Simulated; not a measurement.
C, space group Fd-3m: Im ε against photon energy.

Computed with an electronic-structure code: DFT, PBE, plane-wave PAW, default files, scalar-relativistic, independent-particle optical response without local fields. Run with response mesh 12×12×12, line width 0.1 eV, scissors 1.6 eV, cutoff 420 eV, fixed occupations. Excitons and phonon-assisted transitions are missing, and so are local fields.

The Im ε, any direction has structure finer than the step of the table below, so its rows give means over 0.5 eV, whole bins alone (the curve runs from 0 to 14 eV). Peaks (eV: height): 12.70: 33.9.

Table of Im ε, any direction by photon energy; means over each step:

| photon energy (eV) | Im ε, any direction |
| --- | --- |
| 6.5 | 0 |
| 7.0 | 0.0930 |
| 7.5 | 1.59 |
| 8.0 | 2.50 |
| 8.5 | 3.01 |
| 9.0 | 3.45 |
| 9.5 | 3.90 |
| 10.0 | 4.42 |
| 10.5 | 5.08 |
| 11.0 | 5.95 |
| 11.5 | 7.24 |
| 12.0 | 9.60 |
| 12.5 | 20.8 |
| 13.0 | 22.2 |
| 13.5 | 12.8 |

Q: Describe the result.

Light drives vertical transitions, so the absorption sets in only above the least direct gap, 7.19 eV, apart from the broadening. The Im ε, any direction has its highest peak at 12.7 eV. It passes 3 % of its top at 7.35 eV.

Run time: 4.1 s on 4 threads of Intel Xeon at 2.50GHz (Skylake/Cascade Lake), shared host (SCF and optical response, PBE, C, 2 atoms, k-mesh 11×11×11, cutoff 420 eV, dense mesh 12×12×12).

[Hosts, paths, dates, database ids (printed as entryN), source tags and the programs' standing remarks are cut or masked in the printed files.]
